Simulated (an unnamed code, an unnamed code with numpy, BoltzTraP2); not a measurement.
# ZrSeS: band edges, effective masses and transport, part 3 of 3

Wanted: the gap, valleys, effective masses and constant-relaxation-time transport of ZrSeS.

unnamed code; DFT LDA, scalar-relativistic, plane waves, PAW.

So far, gap on the ground-state mesh (eV): step 2 (a first look on a coarse mesh) 0.574; step 3 (relaxation, smearing width 0.02 eV) 0.251; step 5 (tight relaxation) 0.251; step 7 (effective masses) 0.251. Also hole density-of-states mass at 300 K (m_e): step 8 (transport from the interpolated bands) 1.34.

## (9) BoltzTraP2

A public code on the same bands checks the own sums.

This step: DFT LDA, scalar-relativistic, plane waves, PAW; rigid bands, constant relaxation time (BoltzTraP2 26.3.1).

Command:

```bash
$ btp2 -vv -n 2 interpolate -m 8 -e -0.1 -E 0.1 boltztrap.boltztrap
$ btp2 -vv -n 2 integrate interpolation.bt2 300:1000:300
```

Numbers of over 12 decimals in the logs are rounded to 6 here.

The log of the run:

```text
[... loader messages cut ...]
INFO    │ successfully loaded a VASP calculation
INFO    │ Fermi energy: 0.336724
INFO    │ Number of independent second-order linear response tensors: 2
INFO    │ Nvalence (before BANDANA) = 34.0
INFO    │ BANDANA output
INFO    │ 14 0.224143 0.331339 True
INFO    │ 15 0.240744 0.332114 True
INFO    │ 16 0.251159 0.332114 True
INFO    │ 17 0.341339 0.403463 True
INFO    │ 18 0.371037 0.438200 True
INFO    │ 19 0.392769 0.452283 True
INFO    │ Nvalence (after BANDANA chops off low and high lying bands) = 6.0
INFO    │ there are 330 irreducible k points in the input
INFO    │ 2640 irreducible k points have been requested
INFO    │ 12 unique rotations
INFO    │ 31680 total k points in the sphere
INFO    │ 2789 irreducible k points have been generated
INFO    │ the interpolation took 0.488 s
INFO    │ about to save the results to <dir>
INFO    │ saving the results took 0.113 s
INFO    │ successfully loaded a BT2 calculation
INFO    │ Fermi energy: 0.336724
INFO    │ sucessfully loaded interpolation.bt2
INFO    │ rebuilding the bands took 0.457 s
INFO    │ computing the DOS took 0.207 s
INFO    │ smoothing the DOS took 0.000587 s
INFO    │ Temperatures: [300. 600. 900.]
INFO    │ Fermi level from DFT: 0.336724
INFO    │ Refined Fermi level: 0.336827
INFO    │ Intrinsic chemical potential for each T: [0.33682723 0.33641827 0.33610852]
INFO    │ Chemical potentials: [0.25006123 0.25053536 0.2510095  0.25148363 0.25195776 0.25243189
INFO    │  ...
INFO    │ computing the FD moments took 0.0882 s
INFO    │ trace output file: interpolation.trace
INFO    │ conductivity/seebeck output file: interpolation.condtens
INFO    │ Hall coefficient output file: interpolation.halltens
INFO    │ JSON output file: interpolation.btj
```

Elapsed: 4.7 s, on 2 threads of INTEL XEON PLATINUM 8581C at 2.10GHz (Emerald Rapids), shared host; peak memory 0.87 GiB; 5.3 s of CPU time.

Resolved: 1.6 or more steps of the interpolation mesh to the thermal or Fermi wavevector, and some 400 points in the thermal shell; interpolated between the rows of .condtens and .halltens to the stated doping; y agrees with x. Transport, by row:

| T (K) | doping (cm^-3, + holes) | mu - E_VBM (eV) | S x (uV/K) | S z (uV/K) | sigma/tau x (1/(Ω m s)) | sigma/tau z (1/(Ω m s)) | kappa_e/tau x (W/(m K s)) | kappa_e/tau z (W/(m K s)) | R_H xyz, B along z (cm³/C) | resolved by the mesh |
| --- | --- | --- | --- | --- | --- | --- | --- | --- | --- | --- |
| 300 | -1.00e21 | 0.4444 | -67.5 | -29.2 | 5.89e19 | 1.38e19 | 4.36e14 | 8.77e13 | -0.003 | no |
| 300 | -3.00e20 | 0.3448 | -107.7 | -84 | 1.89e19 | 6.52e18 | 1.32e14 | 3.77e13 | -0.0113 | no |
| 300 | -1.00e20 | 0.2875 | -173.5 | -154.2 | 6.52e18 | 2.54e18 | 4.24e13 | 1.36e13 | -0.0361 | no |
| 300 | -3.00e19 | 0.2442 | -260.2 | -245 | 2.02e18 | 8.12e17 | 1.27e13 | 4.28e12 | -0.121 | no |
| 300 | -1.00e19 | 0.2123 | -349.4 | -331.8 | 6.80e17 | 2.78e17 | 4.41e12 | 1.78e12 | -0.36 | no |
| 300 | -1.00e18 | 0.1536 | -457.2 | -294.8 | 8.06e16 | 3.80e16 | 2.77e12 | 2.82e12 | -2.42 | no |
| 300 | 1.00e18 | 0.0918 | 370.8 | 475.1 | 6.26e16 | 7.70e16 | 3.32e12 | 1.68e12 | 7.19 | no |
| 300 | 1.00e19 | 0.0328 | 330.6 | 335.2 | 4.97e17 | 6.74e17 | 3.38e12 | 3.38e12 | 1.1 | no |
| 300 | 3.00e19 | -4.00e-4 | 242.1 | 240.9 | 1.49e18 | 2.06e18 | 9.40e12 | 1.01e13 | 0.371 | no |
| 300 | 1.00e20 | -0.0478 | 155.3 | 140.5 | 4.93e18 | 6.94e18 | 3.32e13 | 3.67e13 | 0.112 | no |
| 300 | 3.00e20 | -0.1161 | 97.6 | 74.1 | 1.54e19 | 1.80e19 | 1.03e14 | 1.17e14 | 0.0323 | no |
| 300 | 1.00e21 | -0.2493 | 53.6 | 35 | 5.44e19 | 4.12e19 | 3.80e14 | 3.16e14 | 0.00848 | no |
| 600 | -1.00e21 | 0.4251 | -124.3 | -65.9 | 5.81e19 | 1.18e19 | 7.58e14 | 1.24e14 | -0.00291 | yes |
| 600 | -3.00e20 | 0.3139 | -193.8 | -141.2 | 1.83e19 | 5.16e18 | 2.49e14 | 5.32e13 | -0.0106 | no |
| 600 | -1.00e20 | 0.2396 | -265.7 | -200.1 | 6.34e18 | 2.03e18 | 1.10e14 | 4.38e13 | -0.0314 | yes |
| 600 | -3.00e19 | 0.1762 | -289.5 | -115.5 | 2.31e18 | 9.17e17 | 1.10e14 | 7.48e13 | -0.065 | yes |
| 600 | -1.00e19 | 0.1403 | -195.2 | 74.7 | 1.47e18 | 8.08e17 | 1.47e14 | 8.51e13 | -0.0188 | no |
| 600 | -1.00e18 | 0.1194 | -76.1 | 182 | 1.30e18 | 9.10e17 | 1.62e14 | 7.76e13 | 0.0757 | no |
| 600 | 1.00e18 | 0.1136 | -38.4 | 206.4 | 1.28e18 | 9.59e17 | 1.64e14 | 7.46e13 | 0.104 | no |
| 600 | 1.00e19 | 0.0933 | 90.1 | 259.4 | 1.35e18 | 1.23e18 | 1.56e14 | 6.25e13 | 0.197 | no |
| 600 | 3.00e19 | 0.0569 | 228.6 | 274.6 | 1.94e18 | 2.13e18 | 1.18e14 | 4.86e13 | 0.219 | yes |
| 600 | 1.00e20 | -0.0102 | 234.1 | 209.4 | 5.22e18 | 6.02e18 | 9.68e13 | 6.76e13 | 0.0948 | yes |
| 600 | 3.00e20 | -0.0949 | 164.8 | 130.2 | 1.56e19 | 1.62e19 | 2.06e14 | 1.78e14 | 0.0308 | no |
| 600 | 1.00e21 | -0.2392 | 92.7 | 66.5 | 5.39e19 | 4.12e19 | 6.83e14 | 5.37e14 | 0.00853 | yes |
| 900 | -1.00e21 | 0.3968 | -162.8 | -94.9 | 5.65e19 | 1.01e19 | 1.02e15 | 1.72e14 | -0.00283 | yes |
| 900 | -3.00e20 | 0.2672 | -233.5 | -129.9 | 1.83e19 | 4.44e18 | 5.10e14 | 1.90e14 | -0.00897 | yes |
| 900 | -1.00e20 | 0.1826 | -226.6 | -12.2 | 8.13e18 | 2.80e18 | 6.08e14 | 2.91e14 | -0.012 | yes |
| 900 | -3.00e19 | 0.134 | -128.7 | 120.8 | 5.87e18 | 2.92e18 | 7.57e14 | 2.92e14 | 0.00308 | no |
| 900 | -1.00e19 | 0.118 | -77.5 | 157.1 | 5.57e18 | 3.15e18 | 7.87e14 | 2.78e14 | 0.0156 | no |
| 900 | -1.00e18 | 0.1095 | -48 | 172.6 | 5.49e18 | 3.32e18 | 7.94e14 | 2.68e14 | 0.0225 | no |
| 900 | 1.00e18 | 0.1078 | -42.1 | 175.4 | 5.48e18 | 3.35e18 | 7.94e14 | 2.67e14 | 0.0237 | no |
| 900 | 1.00e19 | 0.0991 | -11.3 | 188.7 | 5.47e18 | 3.56e18 | 7.94e14 | 2.57e14 | 0.0299 | no |
| 900 | 3.00e19 | 0.083 | 44.1 | 206 | 5.60e18 | 4.04e18 | 7.76e14 | 2.38e14 | 0.0404 | no |
| 900 | 1.00e20 | 0.032 | 167.1 | 216.9 | 7.32e18 | 6.40e18 | 6.26e14 | 2.01e14 | 0.0515 | yes |
| 900 | 3.00e20 | -0.0618 | 193.8 | 169.1 | 1.63e19 | 1.48e19 | 4.73e14 | 2.66e14 | 0.0279 | yes |
| 900 | 1.00e21 | -0.2217 | 124.1 | 97.2 | 5.28e19 | 3.92e19 | 9.61e14 | 7.12e14 | 0.00855 | yes |

Where its mesh resolves the carriers it lies within 3 µV/K of the own sums, in the mean over directions.

## (10) Transport again, with the gap or the interpolation changed

Another number of star functions tests whether the interpolation has settled.

This step: DFT LDA, scalar-relativistic, plane waves, PAW (unnamed code with numpy post-processing).

Numbers from this step:

* hole density-of-states mass at 300 K: 1.31 m_e, all valleys
* electron density-of-states mass at 300 K: 1.55 m_e, all valleys; rough where light

Mean of the diagonal. Seebeck coefficient against n-type doping:

| n-type doping (cm^-3) | 300 K (μV/K) | 600 K (μV/K) | 900 K (μV/K) |
| --- | --- | --- | --- |
| 1.0e17 | - | - | 30.7 |
| 1.0e18 | - | 12.4 | 28.6 |
| 3.0e18 | - | -14.8 | 23.7 |
| 1.0e19 | - | -102 | 6.5 |
| 3.0e19 | - | -231 | -40.8 |
| 1.0e20 | - | -243 | -154 |
| 3.0e20 | - | -176 | -199 |
| 1.0e21 | -57.3 | -106 | -141 |

Mean of the diagonal. Table of Seebeck coefficient by p-type doping:

| p-type doping (cm^-3) | 600 K (μV/K) | 900 K (μV/K) |
| --- | --- | --- |
| 1.0e17 | - | 31.2 |
| 1.0e18 | 39.6 | 33.4 |
| 3.0e18 | 66.3 | 38.3 |
| 1.0e19 | 148 | 55 |
| 3.0e19 | 249 | 99.3 |
| 1.0e20 | 229 | 186 |
| 3.0e20 | 154 | 186 |
| 1.0e21 | 82.7 | 114 |

The hot, lightly doped rows show conduction by both carriers. Its onset is set by the gap, which a semilocal level does not get right.

Settings: bands on 18×18×10 points, 391 star functions (1 a point), sums on 55×55×28; no shift of the gap.

For p-type 1e18 cm⁻³ at 900 K the Seebeck coefficient goes from 31 to 33 µV/K.

## (11) Summary of results

```json
{"gap": "0.251 eV, indirect", "valence-band maximum": "Γ", "conduction-band minimum": "L", "electron masses (mₑ)": "0.233, 0.515, 2.71", "electron valleys": "3", "hole masses along [100], from the top branch down (mₑ)": "0.273, 0.166, 0.489", "hole masses along [001], from the top branch down (mₑ)": "1.7, 1.7, 0.155", "Seebeck coefficient at 300 K, n-type 1e19 cm⁻³ (x, y, z)": "-352, -352, -335 µV/K", "Seebeck coefficient at 300 K, p-type 1e19 cm⁻³ (x, y, z)": "335, 335, 337 µV/K"}
```

**Reading.** ZrSeS has an indirect gap of 0.25 eV at this level, from Γ to L. The conduction valley is strongly anisotropic: its heaviest mass is 12 times its lightest. The valence top is 2-fold degenerate, so holes have several branches whose masses depend on direction. At 1e20 cm⁻³ and 300 K the power factor over τ is about equal for electrons and holes. At low doping and high temperature, carriers excited across this gap cut the Seebeck coefficient and raise the Lorenz number. BoltzTraP2 and the finer own interpolation differ by 0 µV/K in the median over 12 shared points, 3 at most. Semilocal functionals usually give gaps that are too small, and light masses that are too light along with them. Spin–orbit coupling is left out, which can shift and split bands of the heavier elements.

[Launcher and loader lines and one remark on files are left out of these logs.]

[Logs are printed without paths, hosts, clocks, repeated set-up lines and the standing remarks that a program may print on its own settings, such as how far it seeks lower states.]

[Hosts, paths, dates, database ids (printed as entryN), source tags and the programs' standing remarks are cut or masked in the printed files.]
